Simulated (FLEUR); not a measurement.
# Magnetic state of MnFeAs from several starts, part 2 of 3

Aim: find out whether MnFeAs carries moments, and which collinear order costs least.

FLEUR MaX-R8.1; LDA (VWN); all-electron FLAPW, Dirac cores, scalar-relativistic bands.

So far, largest spin moment in the muffin-tin sphere (μB): step 2 (run 1 (ferro ++++)) 3.25.

## (4) Order 3, typed as ferri +-++

Reversing part of the moments tests the sign of the couplings between them.

inp.xml

```
<?xml version="1.0" encoding="UTF-8" standalone="no"?>
<fleurInput fleurInputVersion="0.39">
   <comment>
      MnFeAs
   </comment>
   <calculationSetup>
      <cutoffs Kmax="3.69" Gmax="11.1" GmaxXC="11.1" numbands="0"/>
      <scfLoop itmax="90" minDistance="0.00002" maxIterBroyd="15" imix="Anderson" alpha="0.05" precondParam="0.0" spinf="2.0" sdNocoIR="T"/>
      <coreElectrons ctail="T" frcor="F" kcrel="0" coretail_lmax="0"/>
      <xcFunctional name="vwn" relativisticCorrections="F"/>
      <magnetism jspins="2"/>
      <soc l_soc="F" theta="0.0" phi="0.0" spav="F"/>
      <expertModes spex="0" secvar="F"/>
      <geometryOptimization l_f="F" forcealpha="1.0" forcemix="BFGS" epsdisp="0.00001" epsforce="0.00001"/>
      <ldaU l_linMix="F" mixParam="0.05" spinf="1.0"/>
   </calculationSetup>
   <cell>
      <bzIntegration valenceElectrons="92.0" mode="hist" fermiSmearingEnergy="0.00110248">
         <kPointListSelection listName="default-1"/>
         <xi:include xmlns:xi="http://www.w3.org/2001/XInclude" href="kpts.xml"> </xi:include>
      </bzIntegration>
      <xi:include xmlns:xi="http://www.w3.org/2001/XInclude" href="sym.xml"> </xi:include>
      <bulkLattice scale="1.0">
         <bravaisMatrix>
            <row-1>    7.0730559117653398     0.0000000000000000     0.0000000000000000</row-1>
            <row-2>    0.0000000000000000     7.0730559117653398     0.0000000000000000</row-2>
            <row-3>    0.0000000000000000     0.0000000000000000    11.3283411991396186</row-3>
         </bravaisMatrix>
      </bulkLattice>
   </cell>
   <atomSpecies>
      <species name="Manganese 3.502" element="Mn" atomicNumber="25">
         <mtSphere radius="2.38" gridPoints="787" logIncrement="0.015"/>
         <atomicCutoffs lmax="8" lnonsphr="6"/>
         <electronConfig flipSpins="F">
            <coreConfig>(1s1/2) (2s1/2) (2p1/2) (2p3/2)</coreConfig>
            <valenceConfig>(3s1/2) (3p1/2) (3p3/2) (4s1/2) (3d3/2) (3d5/2)</valenceConfig>
            <stateOccupation state="(3d3/2)" spinUp="1.251" spinDown="0.749"/>
            <stateOccupation state="(3d5/2)" spinUp="3.0" spinDown="0.0"/>
         </electronConfig>
         <energyParameters s="4" p="4" d="3" f="4"/>
         <lo type="SCLO" l="0" n="3" eDeriv="0"/>
         <lo type="SCLO" l="1" n="3" eDeriv="0"/>
      </species>
      <species name="Manganese -3.502" element="Mn" atomicNumber="25">
         <mtSphere radius="2.38" gridPoints="787" logIncrement="0.015"/>
         <atomicCutoffs lmax="8" lnonsphr="6"/>
         <electronConfig flipSpins="F">
            <coreConfig>(1s1/2) (2s1/2) (2p1/2) (2p3/2)</coreConfig>
            <valenceConfig>(3s1/2) (3p1/2) (3p3/2) (4s1/2) (3d3/2) (3d5/2)</valenceConfig>
            <stateOccupation state="(3d3/2)" spinUp="0.749" spinDown="1.251"/>
            <stateOccupation state="(3d5/2)" spinUp="0.0" spinDown="3.0"/>
         </electronConfig>
         <energyParameters s="4" p="4" d="3" f="4"/>
         <lo type="SCLO" l="0" n="3" eDeriv="0"/>
         <lo type="SCLO" l="1" n="3" eDeriv="0"/>
      </species>
      <species name="Iron (Fe) 2.801" element="Fe" atomicNumber="26">
         <mtSphere radius="2.22" gridPoints="735" logIncrement="0.017"/>
         <atomicCutoffs lmax="8" lnonsphr="6"/>
         <electronConfig flipSpins="F">
            <coreConfig>(1s1/2) (2s1/2) (2p1/2) (2p3/2)</coreConfig>
            <valenceConfig>(3s1/2) (3p1/2) (3p3/2) (4s1/2) (3d3/2) (3d5/2)</valenceConfig>
            <stateOccupation state="(3d3/2)" spinUp="1.4005" spinDown="0.9995"/>
            <stateOccupation state="(3d5/2)" spinUp="3.0" spinDown="0.6"/>
         </electronConfig>
         <energyParameters s="4" p="4" d="3" f="4"/>
         <lo type="SCLO" l="0" n="3" eDeriv="0"/>
         <lo type="SCLO" l="1" n="3" eDeriv="0"/>
      </species>
      <species name="Arsenic (As)" element="As" atomicNumber="33">
         <mtSphere radius="2.22" gridPoints="735" logIncrement="0.017"/>
         <atomicCutoffs lmax="8" lnonsphr="6"/>
         <electronConfig flipSpins="F">
            <coreConfig>(1s1/2) (2s1/2) (2p1/2) (2p3/2) (3s1/2) (3p1/2) (3p3/2)</coreConfig>
            <valenceConfig>(4s1/2) (3d3/2) (3d5/2) (4p1/2) (4p3/2)</valenceConfig>
            <stateOccupation state="(4p1/2)" spinUp="0.500000" spinDown="0.500000"/>
            <stateOccupation state="(4p3/2)" spinUp="1.000000" spinDown="1.000000"/>
         </electronConfig>
         <energyParameters s="4" p="4" d="3" f="4"/>
      </species>
   </atomSpecies>
   <atomGroups>
      <atomGroup species="Manganese 3.502">
         <relPos label="                   1">.0000000000 1.000/2.000 .3293000000</relPos>
         <force calculate="T" relaxXYZ="TTT"/>
      </atomGroup>
      <atomGroup species="Manganese -3.502">
         <relPos label="                   2">1.000/2.000 .0000000000 -.3293000000</relPos>
         <force calculate="T" relaxXYZ="TTT"/>
      </atomGroup>
      <atomGroup species="Iron (Fe) 2.801">
         <relPos label="                   3">.0000000000 .0000000000 .0000000000</relPos>
         <relPos label="                   4">1.000/2.000 1.000/2.000 .0000000000</relPos>
         <force calculate="T" relaxXYZ="TTT"/>
      </atomGroup>
      <atomGroup species="Arsenic (As)">
         <relPos label="                   5">.0000000000 1.000/2.000 -.2540000000</relPos>
         <force calculate="T" relaxXYZ="TTT"/>
      </atomGroup>
      <atomGroup species="Arsenic (As)">
         <relPos label="                   6">1.000/2.000 .0000000000 .2540000000</relPos>
         <force calculate="T" relaxXYZ="TTT"/>
      </atomGroup>
   </atomGroups>
   <output dos="F" band="F" slice="F">
      <bandDOS minEnergy="-.5*Htr" maxEnergy="0.5*Htr" sigma="0.015" storeEVData="T"/>
      <plotting iplot="0" polar="F">
         <plot TwoD="T" vec1="  1.0  0.0  0.0" vec2="  0.0  1.0  0.0" vec3="  0.0  0.0  1.0" zero="  0.0  0.0  0.0" file="plot"/>
      </plotting>
      <moessbauerParams electricFieldGradient="F" isomerShift="F" coreHyperfine="F" valenceHyperfine="F"/>
   </output>
</fleurInput>
```

crystal.txt

```
MnFeAs
&input film=F cartesian=F /
3.74290000000  0.00000000000  0.00000000000
0.00000000000  3.74290000000  0.00000000000
0.00000000000  0.00000000000  5.99470000000
1.8897261246
1.0 1.0 1.0

6
25 0.00000000000  0.50000000000  0.32930000000 : 3.502
25 0.50000000000  0.00000000000  0.67070000000 : -3.502
26 0.00000000000  0.00000000000  0.00000000000 : 2.801
26 0.50000000000  0.50000000000  0.00000000000 : 2.801
33 0.00000000000  0.50000000000  0.74600000000
33 0.50000000000  0.00000000000  0.25400000000

&kpt div1=8 div2=8 div3=8 gamma=T /
```

Run with:

```
> OMP_NUM_THREADS=1 inpgen -f crystal.txt > inpgen.log  # inp.xml is then edited as shown
> OMP_NUM_THREADS=1 mpirun -n 4 fleur_MPI > fleur.log
```

Log:

```text
[banner, memory and clock lines left out]
Welcome to FLEUR        (www.flapw.de)
      MaX-Release 8.1          (www.max-centre.eu)

 ========== k-point set info ==========
 Selected k-point list: default-1
 k-point list type: mesh
 0 x 0 x 0
 Number of k points: 76

 [... set-up left out ...]
 Iteration:     1   Distance:      28.31959041 me/bohr^3
 Iteration:     2   Distance:      12.32067389 me/bohr^3
 Iteration:     3   Distance:       9.85205078 me/bohr^3
 Iteration:     4   Distance:       7.44970280 me/bohr^3
 Iteration:     5   Distance:       5.61271825 me/bohr^3
[...]
<sumOfEigenvalues value="    -5406.4659987173">
               <coreElectrons value="-5338.6898178112"/>
               <valenceElectrons value="-67.7761809060"/>
            </sumOfEigenvalues>
         [... left out ...]
            <freeEnergy value="-9370.4081789999"/>
            <extrapolationTo0K value="-9370.4078750432"/>
         </totalEnergy>
         <densityConvergence units="me/bohr^3">
            <chargeDensity spin="1" distance="0.0000075273"/>
            <chargeDensity spin="2" distance="0.0000072338"/>
            <overallChargeDensity distance="0.0000070268"/>
            <spinDensity distance="0.0000129846"/>
         </densityConvergence>
      </iteration>
```

Wall time 8.1 min (4 MPI ranks of Arm Neoverse V1, shared host); peak memory 0.43 GiB; 32 min of CPU time.

Spin moment in the muffin-tin sphere by atom:

| atom | spin moment in the muffin-tin sphere (μB) |
| --- | --- |
| Mn1 | 3.33 |
| Mn2 | -3.23 |
| Fe3 | 0.79 |
| Fe4 | 0.79 |
| As5 | -0.02 |
| As6 | -0.01 |

Read from the output:

```
free energy                                                       : -254981.7962 eV
program's band gap on this mesh (in a metal only a level spacing) : 2.58e-4 eV
magnetization                                                     : 1.651 μB
final state                                                       : ferrimagnetic
```

It lies 7.75 meV a seeded atom under the first start, and its largest moment is 3.33 μB against 3.25 μB.

## (5) Order 4, typed as no spin polarisation

Without spin polarisation no moment can form, so the difference from the other runs is what forming moments gains.

inp.xml

```
<?xml version="1.0" encoding="UTF-8" standalone="no"?>
<fleurInput fleurInputVersion="0.39">
   <comment>
      MnFeAs
   </comment>
   <calculationSetup>
      <cutoffs Kmax="3.69" Gmax="11.1" GmaxXC="11.1" numbands="0"/>
      <scfLoop itmax="90" minDistance="0.00002" maxIterBroyd="15" imix="Anderson" alpha="0.05" precondParam="0.0" spinf="2.0" sdNocoIR="T"/>
      <coreElectrons ctail="T" frcor="F" kcrel="0" coretail_lmax="0"/>
      <xcFunctional name="vwn" relativisticCorrections="F"/>
      <magnetism jspins="1"/>
      <soc l_soc="F" theta="0.0" phi="0.0" spav="F"/>
      <expertModes spex="0" secvar="F"/>
      <geometryOptimization l_f="F" forcealpha="1.0" forcemix="BFGS" epsdisp="0.00001" epsforce="0.00001"/>
      <ldaU l_linMix="F" mixParam="0.05" spinf="1.0"/>
   </calculationSetup>
   <cell>
      <bzIntegration valenceElectrons="92.0" mode="hist" fermiSmearingEnergy="0.00110248">
         <kPointListSelection listName="default-1"/>
         <xi:include xmlns:xi="http://www.w3.org/2001/XInclude" href="kpts.xml"> </xi:include>
      </bzIntegration>
      <xi:include xmlns:xi="http://www.w3.org/2001/XInclude" href="sym.xml"> </xi:include>
      <bulkLattice scale="1.0">
         <bravaisMatrix>
            <row-1>    7.0730559117653398     0.0000000000000000     0.0000000000000000</row-1>
            <row-2>    0.0000000000000000     7.0730559117653398     0.0000000000000000</row-2>
            <row-3>    0.0000000000000000     0.0000000000000000    11.3283411991396186</row-3>
         </bravaisMatrix>
      </bulkLattice>
   </cell>
   <atomSpecies>
      <species name="Manganese (Mn)" element="Mn" atomicNumber="25">
         <mtSphere radius="2.38" gridPoints="787" logIncrement="0.015"/>
         <atomicCutoffs lmax="8" lnonsphr="6"/>
         <electronConfig flipSpins="F">
            <coreConfig>(1s1/2) (2s1/2) (2p1/2) (2p3/2)</coreConfig>
            <valenceConfig>(3s1/2) (3p1/2) (3p3/2) (4s1/2) (3d3/2) (3d5/2)</valenceConfig>
            <stateOccupation state="(3d3/2)" spinUp="1.000000" spinDown="1.000000"/>
            <stateOccupation state="(3d5/2)" spinUp="1.500000" spinDown="1.500000"/>
         </electronConfig>
         <energyParameters s="4" p="4" d="3" f="4"/>
         <lo type="SCLO" l="0" n="3" eDeriv="0"/>
         <lo type="SCLO" l="1" n="3" eDeriv="0"/>
      </species>
      <species name="Iron (Fe)" element="Fe" atomicNumber="26">
         <mtSphere radius="2.22" gridPoints="735" logIncrement="0.017"/>
         <atomicCutoffs lmax="8" lnonsphr="6"/>
         <electronConfig flipSpins="F">
            <coreConfig>(1s1/2) (2s1/2) (2p1/2) (2p3/2)</coreConfig>
            <valenceConfig>(3s1/2) (3p1/2) (3p3/2) (4s1/2) (3d3/2) (3d5/2)</valenceConfig>
            <stateOccupation state="(3d3/2)" spinUp="1.200000" spinDown="1.200000"/>
            <stateOccupation state="(3d5/2)" spinUp="1.800000" spinDown="1.800000"/>
         </electronConfig>
         <energyParameters s="4" p="4" d="3" f="4"/>
         <lo type="SCLO" l="0" n="3" eDeriv="0"/>
         <lo type="SCLO" l="1" n="3" eDeriv="0"/>
      </species>
      <species name="Arsenic (As)" element="As" atomicNumber="33">
         <mtSphere radius="2.22" gridPoints="735" logIncrement="0.017"/>
         <atomicCutoffs lmax="8" lnonsphr="6"/>
         <electronConfig flipSpins="F">
            <coreConfig>(1s1/2) (2s1/2) (2p1/2) (2p3/2) (3s1/2) (3p1/2) (3p3/2)</coreConfig>
            <valenceConfig>(4s1/2) (3d3/2) (3d5/2) (4p1/2) (4p3/2)</valenceConfig>
            <stateOccupation state="(4p1/2)" spinUp="0.500000" spinDown="0.500000"/>
            <stateOccupation state="(4p3/2)" spinUp="1.000000" spinDown="1.000000"/>
         </electronConfig>
         <energyParameters s="4" p="4" d="3" f="4"/>
      </species>
   </atomSpecies>
   <atomGroups>
      <atomGroup species="Manganese (Mn)">
         <relPos label="                   1">-1.000/4.000 1.000/4.000 .3293000000</relPos>
         <relPos label="                   2">1.000/4.000 -1.000/4.000 -.3293000000</relPos>
         <force calculate="T" relaxXYZ="TTT"/>
      </atomGroup>
      <atomGroup species="Iron (Fe)">
         <relPos label="                   3">-1.000/4.000 -1.000/4.000 .0000000000</relPos>
         <relPos label="                   4">1.000/4.000 1.000/4.000 .0000000000</relPos>
         <force calculate="T" relaxXYZ="TTT"/>
      </atomGroup>
      <atomGroup species="Arsenic (As)">
         <relPos label="                   5">-1.000/4.000 1.000/4.000 -.2540000000</relPos>
         <relPos label="                   6">1.000/4.000 -1.000/4.000 .2540000000</relPos>
         <force calculate="T" relaxXYZ="TTT"/>
      </atomGroup>
   </atomGroups>
   <output dos="F" band="F" slice="F">
      <bandDOS minEnergy="-.5*Htr" maxEnergy="0.5*Htr" sigma="0.015" storeEVData="T"/>
      <plotting iplot="0" polar="F">
         <plot TwoD="T" vec1="  1.0  0.0  0.0" vec2="  0.0  1.0  0.0" vec3="  0.0  0.0  1.0" zero="  0.0  0.0  0.0" file="plot"/>
      </plotting>
      <moessbauerParams electricFieldGradient="F" isomerShift="F" coreHyperfine="F" valenceHyperfine="F"/>
   </output>
</fleurInput>
```

crystal.txt

```
MnFeAs
&input film=F cartesian=F /
3.74290000000  0.00000000000  0.00000000000
0.00000000000  3.74290000000  0.00000000000
0.00000000000  0.00000000000  5.99470000000
1.8897261246
1.0 1.0 1.0

6
25 0.00000000000  0.50000000000  0.32930000000
25 0.50000000000  0.00000000000  0.67070000000
26 0.00000000000  0.00000000000  0.00000000000
26 0.50000000000  0.50000000000  0.00000000000
33 0.00000000000  0.50000000000  0.74600000000
33 0.50000000000  0.00000000000  0.25400000000

&kpt div1=8 div2=8 div3=8 gamma=T /
```

Log:

```text
[banner, memory and clock lines left out]
Welcome to FLEUR        (www.flapw.de)
      MaX-Release 8.1          (www.max-centre.eu)

 ========== k-point set info ==========
 Selected k-point list: default-1
 k-point list type: mesh
 0 x 0 x 0
 Number of k points: 76

 [... set-up left out ...]
 Iteration:     1   Distance:      42.84124068 me/bohr^3
 Iteration:     2   Distance:      52.34306230 me/bohr^3
 Iteration:     3   Distance:      11.69138853 me/bohr^3
 Iteration:     4   Distance:      11.70343009 me/bohr^3
 Iteration:     5   Distance:       7.87241744 me/bohr^3
[...]
<FermiEnergy value="0.3464883772" units="Htr"/>
         [... left out ...]
         <totalEnergy value="    -9370.3565415022" units="Htr">
            <sumOfEigenvalues value="    -5407.9493696193">
               <coreElectrons value="-5339.6746221417"/>
               <valenceElectrons value="-68.2747474776"/>
            </sumOfEigenvalues>
         [... left out ...]
            <freeEnergy value="-9370.3577879531"/>
            <extrapolationTo0K value="-9370.3571647277"/>
         </totalEnergy>
         <densityConvergence units="me/bohr^3">
            <chargeDensity spin="1" distance="0.0000122098"/>
         </densityConvergence>
      </iteration>
```

The job ended after 59 s (4 MPI ranks; peak memory 0.24 GiB).

Numbers from this step:

| Quantity | Value |
| --- | --- |
| free energy | -254980.4250 eV |
| program's band gap on this mesh (in a metal only a level spacing) | 0.005129 eV |
| final state | non-magnetic (no spin polarisation) |

It lies 335 meV a seeded atom over the first start.

## (6) Ranking

Free energies are divided by the number of seeded atoms.

Orders:

| start | final state | typed order kept | energy over the lowest (meV a seeded atom) | largest sphere moment (μB) | net moment (μB a primitive cell) | mesh matched | CPU time (s) |
| --- | --- | --- | --- | --- | --- | --- | --- |
| ferro ++++ | ferromagnetic, with opposed induced moments | yes | 7.751 | 3.255 | 8.14 | yes | 738.6 |
| ferri +-++ | ferrimagnetic | yes | 0 | 3.328 | 1.65 | yes | 1947 |
| no spin polarisation | non-magnetic | - | 342.8 | 0 | 0 | yes | 234.4 |

[end of part 2 of 3]

[Logs and program files are shortened in this print: banners, set-up blocks, solver, clock and traceback lines can be left out without a mark of their own.]

[Logs are printed without paths, hosts, clocks, repeated set-up lines and the standing remarks that a program may print on its own settings, such as how far it seeks lower states.]

[Hosts, paths, dates, database ids (printed as entryN), source tags and the programs' standing remarks are cut or masked in the printed files.]

[Where a cell is said to come from a database of computed structures, the database is the Materials Project.]
